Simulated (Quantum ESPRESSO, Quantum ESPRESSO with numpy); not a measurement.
Entries from a set of simulations; values are calculated unless marked as measured.

```json
{"subject": "TlCl: band edges, effective masses and transport", "lattice_ang": [[0.0, 3.0969, 3.0969], [3.0969, 0.0, 3.0969], [3.0969, 3.0969, 0.0]], "atoms": [["Tl", 0.0, 0.0, 0.0], ["Cl", 0.5, 0.5, 0.5]], "method": "DFT LDA, scalar-relativistic, plane waves, PseudoDojo norm-conserving pseudopotentials", "program": "Quantum ESPRESSO 7.5 and Quantum ESPRESSO with numpy post-processing", "settings_of_one_run": "cutoff 62 Ry, 6×6×6 k-mesh, fixed occupations, SCF threshold 1.00e-11 Ry", "cost": "6 runs, 91 s in all on 4 MPI ranks of Arm Neoverse V2, shared host (the runs of this entry)", "notes": "Semilocal functionals usually give gaps that are too small, and light masses that are too light along with them. Spin–orbit coupling is left out, which can shift and split bands of the heavier elements.", "results": {"gap": "1.730 eV, direct", "valence_band_maximum": "L", "conduction_band_minimum": "L", "electron_masses_m": "0.228, 0.334, 0.334", "electron_valleys": "4", "hole_masses_m": "0.302, 0.372, 0.372", "hole_valleys": "4", "seebeck_coefficient_at_300_k_n_type_1e19_cm_minus3_x_y_z": "-263, -263, -263 µV/K", "seebeck_coefficient_at_300_k_p_type_1e19_cm_minus3_x_y_z": "286, 286, 286 µV/K"}}
```

[Launcher and loader lines and one remark on files are left out of these logs.]

[Logs are printed without paths, hosts, clocks, repeated set-up lines and the standing remarks that a program may print on its own settings, such as how far it seeks lower states.]

[Hosts, paths, dates, database ids (printed as entryN), source tags and the programs' standing remarks are cut or masked in the printed files.]
